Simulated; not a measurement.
# What TlSe (Pm-3m) distorts into

Which phase does TlSe (Pm-3m) fall into along its unstable mode, and how much energy does it gain?

Method: DFT PBEsol, scalar-relativistic, plane waves, PAW; PAW set soft_1.

## Step 1: The structure

The structure is cubic, space group Pm-3m (No. 221). The conventional cell has a = 3.652 Å, b = 3.652 Å, c = 3.652 Å, α = 90.00°, β = 90.00°, γ = 90.00°. Nearest to Tl lie 8 Se at 3.16 Å. Nearest to Se lie 8 Tl at 3.16 Å. Farther neighbours and most contacts between anions are not listed.

Coordinates:

```cif
data_structure
_symmetry_space_group_name_H-M 'P 1'
_symmetry_Int_Tables_number 1
_cell_length_a 3.6519
_cell_length_b 3.6519
_cell_length_c 3.6519
_cell_angle_alpha 90.000
_cell_angle_beta 90.000
_cell_angle_gamma 90.000
_cell_volume 48.70
loop_
_atom_site_label
_atom_site_type_symbol
_atom_site_fract_x
_atom_site_fract_y
_atom_site_fract_z
_atom_site_occupancy
Tl1 Tl 0.50000 0.50000 0.50000 1
Se2 Se 0.00000 0.00000 0.00000 1
```

## Step 2: Response at finite wavevector

The cell comes from relaxations at this level that are not shown. Stability and thermal properties need the whole zone. Linear response on a 4×4×4 q mesh gives force constants as far as a supercell of that size would.

Input file input.yaml:

```yaml
crystal:
  lattice:
    - [3.6518677249, 0.0, 0.0]
    - [0.0, 3.6518677249, 0.0]
    - [0.0, 0.0, 3.6518677249]
  atoms:
    - { symbol: Tl, position: [0.5, 0.5, 0.5] }
    - { symbol: Se, position: [0.0, 0.0, 0.0] }
kpoints:
  mp_grid: { grid: [12, 12, 12] }
hamiltonian:
  xc: pbesol
  pseudopotentials: { kind: paw, paw: { folder: soft_1 }, xc_functional: pbe }
scf:
  occupations: { method: methfessel_paxton, width: 0.2 }
output:
  eigenvalues: true
phonons:
  method: dfpt
  qmesh: [4, 4, 4]
  temperatures: { t_max: 1000, t_step: 50 }
  qpath:
    path:
      - [[0.0, 0.0, 0.0], [0.0, 0.5, 0.0], [0.5, 0.5, 0.0], [0.0, 0.0, 0.0], [0.5, 0.5, 0.5], [0.0, 0.5, 0.0]]
      - [[0.5, 0.5, 0.5], [0.5, 0.5, 0.0]]
    npoints: 10
```

Command:

```sh
$ dft run input.yaml --threads 4 --pin off --max-ram 10240MiB --backend cpu --events-out ev --progress --plain --runs-dir out
```

Numbers of over 12 decimals in the logs are rounded to 6 here.

What it wrote:

```text
Engine: dft, aarch64-unknown-linux-gnu
Pseudopotentials: kind: paw
Pseudopotential: Tl, paw, valence charge 13, recommended cutoff 420 eV (normal), soft_1/Tl.paw
Pseudopotential: Se, paw, valence charge 16, recommended cutoff 420 eV (normal), soft_1/Se.paw
Functional definition: PBEsol
  exchange = pbesol_x
  correlation = pbesol_c
Crystal: 2 atoms, lattice volume = 48.702 Å³
Basis set: ecut = 420 eV, 949 PW (Γ), exchange–correlation on 50×50×50 points (8 copies of the dense FFT grid, shifted against one another)
Bands: 19, of which v1, the nominal top of the filled ones, is band 15 counted from 1 (14 counted from 0)
Symmetry: 48 space group operations
k-points: 84 of 1728
Non-local potential: Tl, projectors of the file, l = 0: 2, l = 1: 2, l = 2: 2, l = 3: 1
Non-local potential: Se, projectors of the file, l = 0: 2, l = 1: 2, l = 2: 3, l = 3: 1
PAW form: soft (Blöchl's): semilocal exchange-correlation on the pseudo side does not see the compensation charge
PAW frozen core: Tl, regenerated for the run's functional, and the local potential with it (the file was generated under x = pbe(κ = 0.804, μ = 0.219515), c = pbe(β = 0.066725))
PAW frozen core: Se, regenerated for the run's functional, and the local potential with it (the file was generated under x = pbe(κ = 0.804, μ = 0.219515), c = pbe(β = 0.066725))
PAW one-centre angular grid: Tl, 590 points (default); XC on 64 Gauss nodes
PAW one-centre angular grid: Se, 590 points (default); XC on 64 Gauss nodes
Initial density: superposition of atomic densities (chi_scale 0.1, normalization cell, long waves kept (reshape's long-wave potential 0.00 eV rms))
Initial wavefunctions: pseudopotential atomic-orbital guess
Functional: x = pbesol(κ = 0.804, μ = 0.123457), c = pbesol(β = 0.046)
SCF iter   1: F=—  HF=-16722.746998 eV  |F-HF|=—  |Δ(HF+E_count)|=         —  Δρ=4.46e-2  dr2=1.88e0  ethr=3.10e-3  ⟨swp⟩=5.6  Hψ=7325  notcnv=0
preconditioner: auto → Kerker (q_TF=auto, 2.502 Å⁻¹)  [metal: Δε(μ)=0.066 eV  Ē_g=13.943 eV  σ=0.200 eV  W_gap=0.27  n_scr=18 (ndim 8)  ℏωp=23.2 eV  f_vac=0.000  D(μ)=1.60/eV (n_scr^D=18)]
SCF iter   2: F=—  HF=-16722.253380 eV  |F-HF|=—  |Δ(HF+E_count)|=   4.94e-1  S|Δr|=    0.00e0  Δρ=2.24e-2  dr2=4.50e-1  ethr=3.10e-3  ⟨swp⟩=2.9  Hψ=3514  notcnv=0  defer=2
SCF iter   3: F=—  HF=-16722.077069 eV  |F-HF|=—  |Δ(HF+E_count)|=   1.76e-1  S|Δr|=    0.00e0  Δρ=5.35e-3  dr2=1.56e-2  ethr=1.55e-3  ⟨swp⟩=3.0  Hψ=3183  notcnv=0  defer=2
SCF iter   4: F=—  HF=-16722.069787 eV  |F-HF|=—  |Δ(HF+E_count)|=   7.28e-3  S|Δr|=    0.00e0  Δρ=1.63e-3  dr2=7.41e-4  ethr=5.37e-5  ⟨swp⟩=2.0  Hψ=3801  notcnv=0  defer=1
SCF iter   5: F=—  HF=-16722.069865 eV  |F-HF|=—  |Δ(HF+E_count)|=   7.76e-5  S|Δr|=    0.00e0  Δρ=3.84e-4  dr2=9.01e-5  ethr=2.55e-6  ⟨swp⟩=2.0  Hψ=2117  notcnv=0  defer=1
SCF iter   6: F=—  HF=-16722.069848 eV  |F-HF|=—  |Δ(HF+E_count)|=   1.63e-5  S|Δr|=    0.00e0  Δρ=1.31e-4  dr2=1.06e-5  ethr=3.11e-7  ⟨swp⟩=2.0  Hψ=2015  notcnv=0  defer=1
SCF iter   7: F=—  HF=-16722.069844 eV  |F-HF|=—  |Δ(HF+E_count)|=   4.72e-6  S|Δr|=    0.00e0  Δρ=1.38e-5  dr2=6.06e-8  ethr=3.64e-8  ⟨swp⟩=2.0  Hψ=2402  notcnv=0  defer=1
SCF iter   8: F=—  HF=-16722.069852 eV  |F-HF|=—  |Δ(HF+E_count)|=   8.67e-6  S|Δr|=    0.00e0  Δρ=2.68e-6  dr2=3.51e-9  ethr=2.09e-10  ⟨swp⟩=2.0  Hψ=2738  notcnv=0  defer=1
SCF iter   9: F=—  HF=-16722.069852 eV  |F-HF|=—  |Δ(HF+E_count)|=  2.73e-10  S|Δr|=    0.00e0  Δρ=6.76e-7  dr2=3.66e-10  ethr=1.21e-11  ⟨swp⟩=2.0  Hψ=2822  notcnv=0  defer=1
SCF iter  10: F=—  HF=-16722.069852 eV  |F-HF|=—  |Δ(HF+E_count)|=  1.49e-10  S|Δr|=    0.00e0  Δρ=1.57e-7  dr2=1.30e-11  ethr=1.26e-12  ⟨swp⟩=2.0  Hψ=2821  notcnv=0  defer=1
SCF iter  11: F=-16722.069852 eV  HF=-16722.069852 eV  |F-HF|=0.00e0  |Δ(HF+E_count)|=  3.64e-12  S|Δr|=    0.00e0  Δρ=2.87e-8  dr2=4.36e-13  ethr=1.00e-12  ⟨swp⟩=5.1  Hψ=6188  notcnv=0
SCF 1 converged in 11 iterations: F = -16722.069852 eV  dr2 = 4.36e-13
  greatest PAW one-centre occupation: 1.000 electrons in one spin orbital (limit 2), on the Se atom at site 1 (counted from 0), in its partial waves of l = 2
phonons: the bands overlap, so this run is a metal and interpolates without the dipole-dipole term. If the crystal is really an insulator or semiconductor, its LO-TO splitting is missing
NSCF: frozen V_eff on 84 k-points
WARN: eigensolver did not converge in 2 slots of this pass, the one above among them; of largest residual over every band (k=81): 1 band(s) unlocked (lowest unlocked band 18, counted from 0; max residual 2.28e-5 eV among the unlocked bands, 2.28e-5 eV over every band); of lowest unlocked band (k=80): band 18
NSCF: frozen V_eff on 196 k-points
DFPT response loops at q = (0, 0, 0) (fractional): preconditioner auto → Kerker (q_TF=auto, 2.502 Å⁻¹) (partly filled bands, converged f_vac=0.000); β = 1.00, the filter's whole step (`scf.mixing.beta` (0.50) is not read by the response loops under this deck's `scf.mixing.preconditioner`; to damp them name `kerker` or `kerker_dos`, under which they read `scf.mixing.beta`, and type it under 1.00, their step now; both keys bind the ground state too); Broyden in place of MSR1
NSCF: frozen V_eff on 1176 k-points
DFPT response loops at q = (0, 0, 0.25) (fractional): mixed as the last ones told, above
NSCF: frozen V_eff on 686 k-points
DFPT response loops at q = (0, 0, -0.5) (fractional): mixed as the last ones told, above
NSCF: frozen V_eff on 2016 k-points
DFPT response loops at q = (0, 0.25, 0.25) (fractional): mixed as the last ones told, above
NSCF: frozen V_eff on 1176 k-points
DFPT response loops at q = (0, 0.25, -0.5) (fractional): mixed as the last ones told, above
NSCF: frozen V_eff on 686 k-points
DFPT response loops at q = (0, -0.5, -0.5) (fractional): mixed as the last ones told, above
NSCF: frozen V_eff on 1872 k-points
DFPT response loops at q = (0.25, 0.25, 0.25) (fractional): mixed as the last ones told, above
NSCF: frozen V_eff on 2016 k-points
DFPT response loops at q = (0.25, 0.25, -0.5) (fractional): mixed as the last ones told, above
NSCF: frozen V_eff on 1176 k-points
DFPT response loops at q = (0.25, -0.5, -0.5) (fractional): mixed as the last ones told, above
NSCF: frozen V_eff on 392 k-points
DFPT response loops at q = (-0.5, -0.5, -0.5) (fractional): mixed as the last ones told, above
SCF converged after 11 iterations
Stability not checked: this state was not tested for a lower state beside it, because cold or Methfessel-Paxton smearing, or corrected tetrahedra, fill the levels in a way that the test cannot read (fill_not_monotonic; see scf.lower_state_search)
Free energy (F): -16722.069852 eV
Harris-Foulkes:  -16722.069852 eV  (|F-HF|=0.00e0)
Internal energy: -16722.067171 eV  (E = F + TS)
E sigma→0 (E₀):  -16722.069182 eV
Entropy (-TS):   -0.002681 eV (-1.341 meV/atom)
Fermi energy:    9.787211 eV
--- Per-component energies (eV) ---
  E_band       = -339.169215
  E_kinetic    = 377.121152
  E_local      = -3236.627784  (includes V_loc(G=0)·N_el)
  E_nonlocal   = -34.456066
  E_hartree    = 1599.985027
  E_xc         = -268.355551
  E_vxc        = -212.959708  (∫ρ·V_xc dr)
  E_paw        = -12125.671495  (= ΣΔE_a)
  E_vpaw       = -432.216462  (= ΣTr[D̂ρ^β])
  E_aug_tail   = -0.000398  (compensation charges beyond the density's cutoff)
  E_ewald      = -3035.108841
  E_core_change = 1.046784  (= ΣΔE_core)
  E_smearing   = -0.002681  (= −TS)
  E_closure    = 0.000000  (closes the sum)
  Σ components = -16722.069852   (vs F -16722.069852, Δ=0.00e0)
--- Band table (eV; the first three rows and the last of 84) ---
  k-point 0: bands = [... 11 lower, 5.3015, 8.5938, 8.5938, 8.5938, 15.9018, 15.9018, 18.6285, 18.6285]
  k-point 1: bands = [... 11 lower, 5.0817, 8.6604, 8.6604, 8.6870, 15.9366, 16.0520, 18.3014, 18.3709]
  k-point 2: bands = [... 11 lower, 4.5291, 8.8507, 8.8507, 8.9387, 15.8401, 16.0382, 17.7053, 17.7053]
  k-point 83: bands = [... 11 lower, 7.0179, 7.7337, 7.7337, 7.7337, 10.5592, 10.5592, 10.5592, 25.5504]
--- Phonons (Γ-DFPT): 2 representative perturbations + reference (Σ response iterations 6) ---
  ASR residual: 1.847e-5 → 0.000e0 eV/Å²; symmetrization residual: 1.330e-5 eV/Å²
  ASR residual per site (eV/Å²): 6.21e-6 1.85e-5
  Γ frequencies (cm⁻¹): 0.00 0.00 0.00 48.01 48.01 48.01
--- Phonons (arbitrary-q DFPT): 10 irreducible q on the 4×4×4 mesh ---
  q = [0.0000, 0.0000, 0.0000] (star 1, of the zone-centre solve; hermiticity 5.51e-5, symmetrization 3.76e-11): -0.00 -0.00 0.00 48.01 48.01 48.01
  q = [0.0000, 0.0000, 0.2500] (star 6, 4 solved perturbations in 1848 linear systems a pass and spin channel, the states on 588 of 1728 k-point pairs; hermiticity 1.26e-5, symmetrization 7.02e-12): -26.41 -26.41 27.41 27.41 54.16 76.42
  q = [0.0000, 0.0000, -0.5000] (star 3, 4 solved perturbations in 1078 linear systems a pass and spin channel, the states on 343 of 1728 k-point pairs; hermiticity 2.05e-13, symmetrization 1.49e-11): -7.85 -7.85 30.63 30.63 75.53 81.51
  q = [0.0000, 0.2500, 0.2500] (star 12, 4 solved perturbations in 3108 linear systems a pass and spin channel, the states on 1008 of 1728 k-point pairs; hermiticity 1.03e-5, symmetrization 5.47e-13): -63.68 25.52 38.02 55.57 67.34 87.99
  q = [0.0000, 0.2500, -0.5000] (star 12, 6 solved perturbations on 588 of 1728 k-point pairs; hermiticity 6.18e-6, symmetrization 1.36e-13): -69.17 26.35 40.51 60.48 82.86 94.36
  q = [0.0000, -0.5000, -0.5000] (star 3, 4 solved perturbations in 1078 linear systems a pass and spin channel, the states on 343 of 1728 k-point pairs; hermiticity 5.64e-6, symmetrization 2.55e-13): -94.77 18.78 51.77 51.77 114.23 114.23
  q = [0.2500, 0.2500, 0.2500] (star 8, 2 solved perturbations on 936 of 1728 k-point pairs; hermiticity 7.71e-6, symmetrization 4.74e-12): 43.95 43.95 44.73 61.25 80.24 80.24
  q = [0.2500, 0.2500, -0.5000] (star 12, 4 solved perturbations in 3108 linear systems a pass and spin channel, the states on 1008 of 1728 k-point pairs; hermiticity 1.06e-5, symmetrization 5.69e-12): 39.91 50.84 55.35 67.12 73.23 96.21
  q = [0.2500, -0.5000, -0.5000] (star 6, 4 solved perturbations in 1848 linear systems a pass and spin channel, the states on 588 of 1728 k-point pairs; hermiticity 8.10e-6, symmetrization 2.56e-12): 48.93 56.23 56.23 62.65 101.82 101.82
  q = [-0.5000, -0.5000, -0.5000] (star 1, 2 solved perturbations on 196 of 1728 k-point pairs; hermiticity 8.71e-13, symmetrization 6.44e-11): 62.70 62.70 62.70 87.05 87.05 87.05
  sum rule: each row above includes the acoustic sum rule's correction from the zone centre's row sums; it moved no ω² by more than (0.25 cm⁻¹)²
  mesh force constants: q→R imaginary residual 2.57e-18; ASR residual 1.847e-5 → 0.000e0 eV/Å²; symmetrization residual 1.554e-15 eV/Å²
  interpolated dispersion: 62 rows × 6 modes
  density of states and harmonic sums: on the 20×20×20 q-mesh, interpolated from the force constants of a 4×4×4 supercell (no non-analytic term)
  largest difference from the sums on the solved wave vectors: F 2.29e-2 eV, S 2.40e-5 and C_V 3.97e-6 eV/K
  zero-point energy: 0.019274 eV/cell   skipped modes (ω ≤ 0): 214, of them read as no rigid motion or as one in doubt: 211 (7.369e-1 modes/cell left out, lowest -94.77 cm⁻¹)   left out of the sums: 1.23e-1 of the cell's modes: C_V's classical limit lies that fraction below 3 k_B per atom; for a crystal, a wire or a layer, F and S can be off by more, and a phonons.interpolated_qmesh denser along its periods is the remedy for the sampling
```

Elapsed: 7.8 min, on 4 threads of Arm Neoverse V1, shared host; peak memory 2.2 GiB; 31 min of CPU time.

This step gave:

* volume per atom: 24.35 Å³
* gap on the k-mesh: 0 eV
* sum-rule residual before enforcement: 1.85e-5 eV/Å²
* lowest frequency on the path: -94.77 cm⁻¹
* point group: m-3m
* highest frequency on the path or at a solved wavevector: 114.2 cm⁻¹
* highest optical mode at the zone centre (no LO-TO term): 48.01 cm⁻¹
* lowest optical zone-centre mode: 48.01 cm⁻¹
* lowest mode on the q mesh (acoustic modes at Γ apart): -94.77 cm⁻¹

Frequencies (cm⁻¹) solved at each irreducible wavevector; negative means imaginary. Frequencies by wavevector, by row:

```csv
q in reciprocal lattice units,star,mode 1,mode 2,mode 3,mode 4,mode 5,mode 6
0 0 0,1,0,0,0,48,48,48
0 0 0.25,6,-26.4,-26.4,27.4,27.4,54.2,76.4
0 0 -0.5,3,-7.8,-7.8,30.6,30.6,75.5,81.5
0 0.25 0.25,12,-63.7,25.5,38,55.6,67.3,88
0 0.25 -0.5,12,-69.2,26.4,40.5,60.5,82.9,94.4
0 -0.5 -0.5,3,-94.8,18.8,51.8,51.8,114.2,114.2
0.25 0.25 0.25,8,44,44,44.7,61.2,80.2,80.2
0.25 0.25 -0.5,12,39.9,50.8,55.4,67.1,73.2,96.2
0.25 -0.5 -0.5,6,48.9,56.2,56.2,62.6,101.8,101.8
-0.5 -0.5 -0.5,1,62.7,62.7,62.7,87,87,87
```

Interpolated from a 4×4×4 q mesh. The phonon branches at the labelled points (cm⁻¹):

```csv
point,branch 1,branch 2,branch 3,branch 4,branch 5,branch 6
Γ,0,0,0,48,48,48
halfway,-26,-26,27,27,54,76
X,-8,-8,31,31,76,82
halfway,-69,26,40,60,83,94
M,-95,19,52,52,114,114
halfway,-64,26,38,56,67,88
Γ,0,0,0,48,48,48
halfway,44,44,45,61,80,80
R,63,63,63,87,87,87
halfway,40,51,55,67,73,96
X,-8,-8,31,31,76,82
jump to R,63,63,63,87,87,87
halfway,49,56,56,63,102,102
M,-95,19,52,52,114,114
```

The phonon branches as a text plot (rows in cm⁻¹):

```
    110 |             ****                                    ***
    101 |           **   **                        *        **
     92 |          **     ***            *****  *** ***    *
     84 |    ******          *          *  ** *** **   *****
     75 |   *  *****       ** *                    **  ***  *
     66 |  *  *              * *       * **   ***   ***   *  *
     58 | * **     ****  ****** *    ****  ***  ******     ****
     49 |*        *  ******   ********* ***       ****       * **
     40 | **       **      *** * * **  **           ***
     31 |  *********          * *    ***             *****    **
     23 | *         *************   *                 **        *
     14 |*       *               * * **
      5 |                        * *                    *
     -3 |*                       **
    -12 | **   **               *                      ***
    -21 |        *
    -29 |   ***
    -38 |                      *
    -47 |         *                                           *
    -56 |          *          *
    -64 |                    *
    -73 |                  **                                  *
    -82 |           **    *
    -90 |             ****                                      *
         Γ      X      M          Γ            R        X|R     M
```

Symmetry leaves 10 wavevectors to solve. The lowest mode among them, the acoustic zeros apart, lies at q = (0, -0.5, -0.5) and is imaginary, 94.8i cm⁻¹, so the energy falls along it.

## Step 3: The mode frozen in, largest atomic shift 0 Å

The mode followed lies at q = (0, -0.5, -0.5) with frequency 94.8i cm⁻¹, the softest among the wavevectors solved. At small amplitude the distorted cell has space group no. 129 by a symmetry search on the positions. The undistorted cell that holds it gives the zero of energy on the same k mesh.

System of this step: TlSe. The structure is cubic, space group Pm-3m (No. 221). Conventional cell: a = 3.652 Å, b = 3.652 Å, c = 3.652 Å, α = 90.00°, β = 90.00°, γ = 90.00°. Nearest to Tl lie 8 Se at 3.16 Å. Nearest to Se lie 8 Tl at 3.16 Å. Farther neighbours and most contacts between anions are not listed.

input.yaml, the sections that differ from step 2:

```yaml
crystal:
  lattice:
    - [-3.6518677249, 0.0, 0.0]
    - [0.0, -3.6518677249, -3.6518677249]
    - [0.0, -3.6518677249, 3.6518677249]
  atoms:
    - { symbol: Tl, position: [0.5, 1.0, 0.5] }
    - { symbol: Tl, position: [0.5, 0.5, 0.0] }
    - { symbol: Se, position: [1.0, 0.0, 0.0] }
    - { symbol: Se, position: [1.0, 0.5, 0.5] }
kpoints:
  mp_grid: { grid: [12, 8, 8] }
output:
  forces: true
  stress: true
  eigenvalues: true
# hamiltonian, scf: as in step 2
# phonons: removed
```

What it wrote:

```text
[...]
Crystal: 4 atoms, lattice volume = 97.404 Å³
Basis set: ecut = 420 eV, 1901 PW (Γ), exchange–correlation on 50×72×72 points (8 copies of the dense FFT grid, shifted against one another)
Bands: 35, of which v1, the nominal top of the filled ones, is band 29 counted from 1 (28 counted from 0)
Symmetry: 32 space group operations
[...]
k-points: 105 of 768
[...]
k-point 0: bands = [... 25 lower, 5.5701, 8.5791, 8.5816, 8.5816, 9.9245, 15.7265, 15.7265, 15.8979, ... 2 higher]
  k-point 1: bands = [... 25 lower, 6.6065, 8.4182, 8.6535, 8.9064, 9.9139, 15.2490, 15.7868, 15.9699, ... 2 higher]
  k-point 2: bands = [... 25 lower, 7.9825, 7.9929, 8.8612, 9.6370, 9.8600, 14.3886, 15.7218, 15.9569, ... 2 higher]
  k-point 104: bands = [... 25 lower, 5.5671, 5.5707, 5.5707, 9.9280, 9.9280, 15.7252, 15.7252, 15.7276, ... 2 higher]
[key lines of the parts left out:]
SCF converged after 8 iterations
Free energy (F): -33444.140717 eV
Fermi energy:    9.747463 eV
P = ⅓ Tr σ = 0.1294 GPa (1.294 kbar)
```

The job ended after 6 s (4 threads; peak memory 0.56 GiB; 23 s of CPU time).

Numbers from this step:

```yaml
pressure: 0.1294 GPa
energy_from_the_undistorted_cell: 0 meV/atom
```

The run ends at a pressure of 0.13 GPa.

## Step 4: The mode frozen in, largest atomic shift 0.45 Å

The atoms are moved along the unstable eigenvector, the largest shift by 0.45 Å, with the cell fixed.

input.yaml, as its differences from that of step 3:

```diff
@@ -8,4 +8,4 @@
     - { symbol: Tl, position: [0.5, 0.5, 0.0] }
-    - { symbol: Se, position: [1.0, 0.0, 0.0] }
-    - { symbol: Se, position: [1.0, 0.5, 0.5] }
+    - { symbol: Se, position: [0.8767753835, 0.0, 0.0] }
+    - { symbol: Se, position: [1.1232246165, 0.5, 0.5] }
 kpoints:
```

What it wrote:

```text
[...]
Crystal: 4 atoms, lattice volume = 97.404 Å³
Basis set: ecut = 420 eV, 1901 PW (Γ), exchange–correlation on 50×72×72 points (8 copies of the dense FFT grid, shifted against one another)
Bands: 35, of which v1, the nominal top of the filled ones, is band 29 counted from 1 (28 counted from 0)
Symmetry: 16 space group operations
[...]
k-points: 105 of 768
[...]
k-point 0: bands = [... 25 lower, 5.4788, 8.3357, 8.3357, 9.2423, 9.7692, 15.0427, 15.9833, 16.2427, ... 2 higher]
  k-point 1: bands = [... 25 lower, 6.5457, 8.1933, 8.6299, 9.2751, 9.8820, 14.8410, 16.0621, 16.2557, ... 2 higher]
  k-point 2: bands = [... 25 lower, 7.8133, 7.9270, 9.0745, 9.3694, 10.3304, 14.4241, 15.3784, 16.1149, ... 2 higher]
  k-point 104: bands = [... 25 lower, 5.7632, 5.7997, 5.7997, 10.6339, 10.6339, 15.1732, 15.1732, 15.5744, ... 2 higher]
[key lines of the parts left out:]
SCF converged after 8 iterations
Free energy (F): -33444.328820 eV
Fermi energy:    10.019193 eV
P = ⅓ Tr σ = 1.9640 GPa (19.640 kbar)
```

It took 6.4 s on 4 threads; peak memory 0.56 GiB; 24 s of CPU time.

This step gave:

```
pressure                         : 1.964 GPa
energy from the undistorted cell : -46.70 meV/atom
```

The energy, extrapolated to zero smearing, is -46.70 meV/atom against the undistorted cell.

The run ends at a pressure of 1.96 GPa, with forces up to 0.0065 eV/Å.

## Step 5: Energy along the mode, all amplitudes (two of the runs are shown above)

An imaginary frequency means negative curvature, so the energy should fall and then rise again as anharmonic terms take over.

Numbers from this step:

```
depth at the lowest point sampled  : 46.70 meV/atom
largest atomic shift at that point : 0.45 Å
```

Energy from the parent against largest atomic shift:

```csv
largest atomic shift (Å),energy from the parent (meV/atom)
0.000,0
0.040,-1.06
0.080,-4.25
0.140,-12.4
0.220,-26.0
0.320,-39.9
0.450,-46.7
0.600,-35.3
```

Displacement at unit largest shift by atom:

```csv
atom,x (Å),y (Å),z (Å),size
Tl1,0.00,0.00,0.00,0.00
Tl2,0.00,0.00,0.00,0.00
Se3,1.00,0.00,0.00,1.00
Se4,-1.00,0.00,0.00,1.00
```

The lowest of the steps tried is at 0.45 Å, 46.7 meV/atom below the parent; the bottom of the well need not coincide with a step.

(Part 1 of 2 ends here.)

[Logs are printed without paths, hosts, clocks, repeated set-up lines and the standing remarks that a program may print on its own settings, such as how far it seeks lower states.]

[Hosts, paths, dates, database ids (printed as entryN), source tags and the programs' standing remarks are cut or masked in the printed files.]
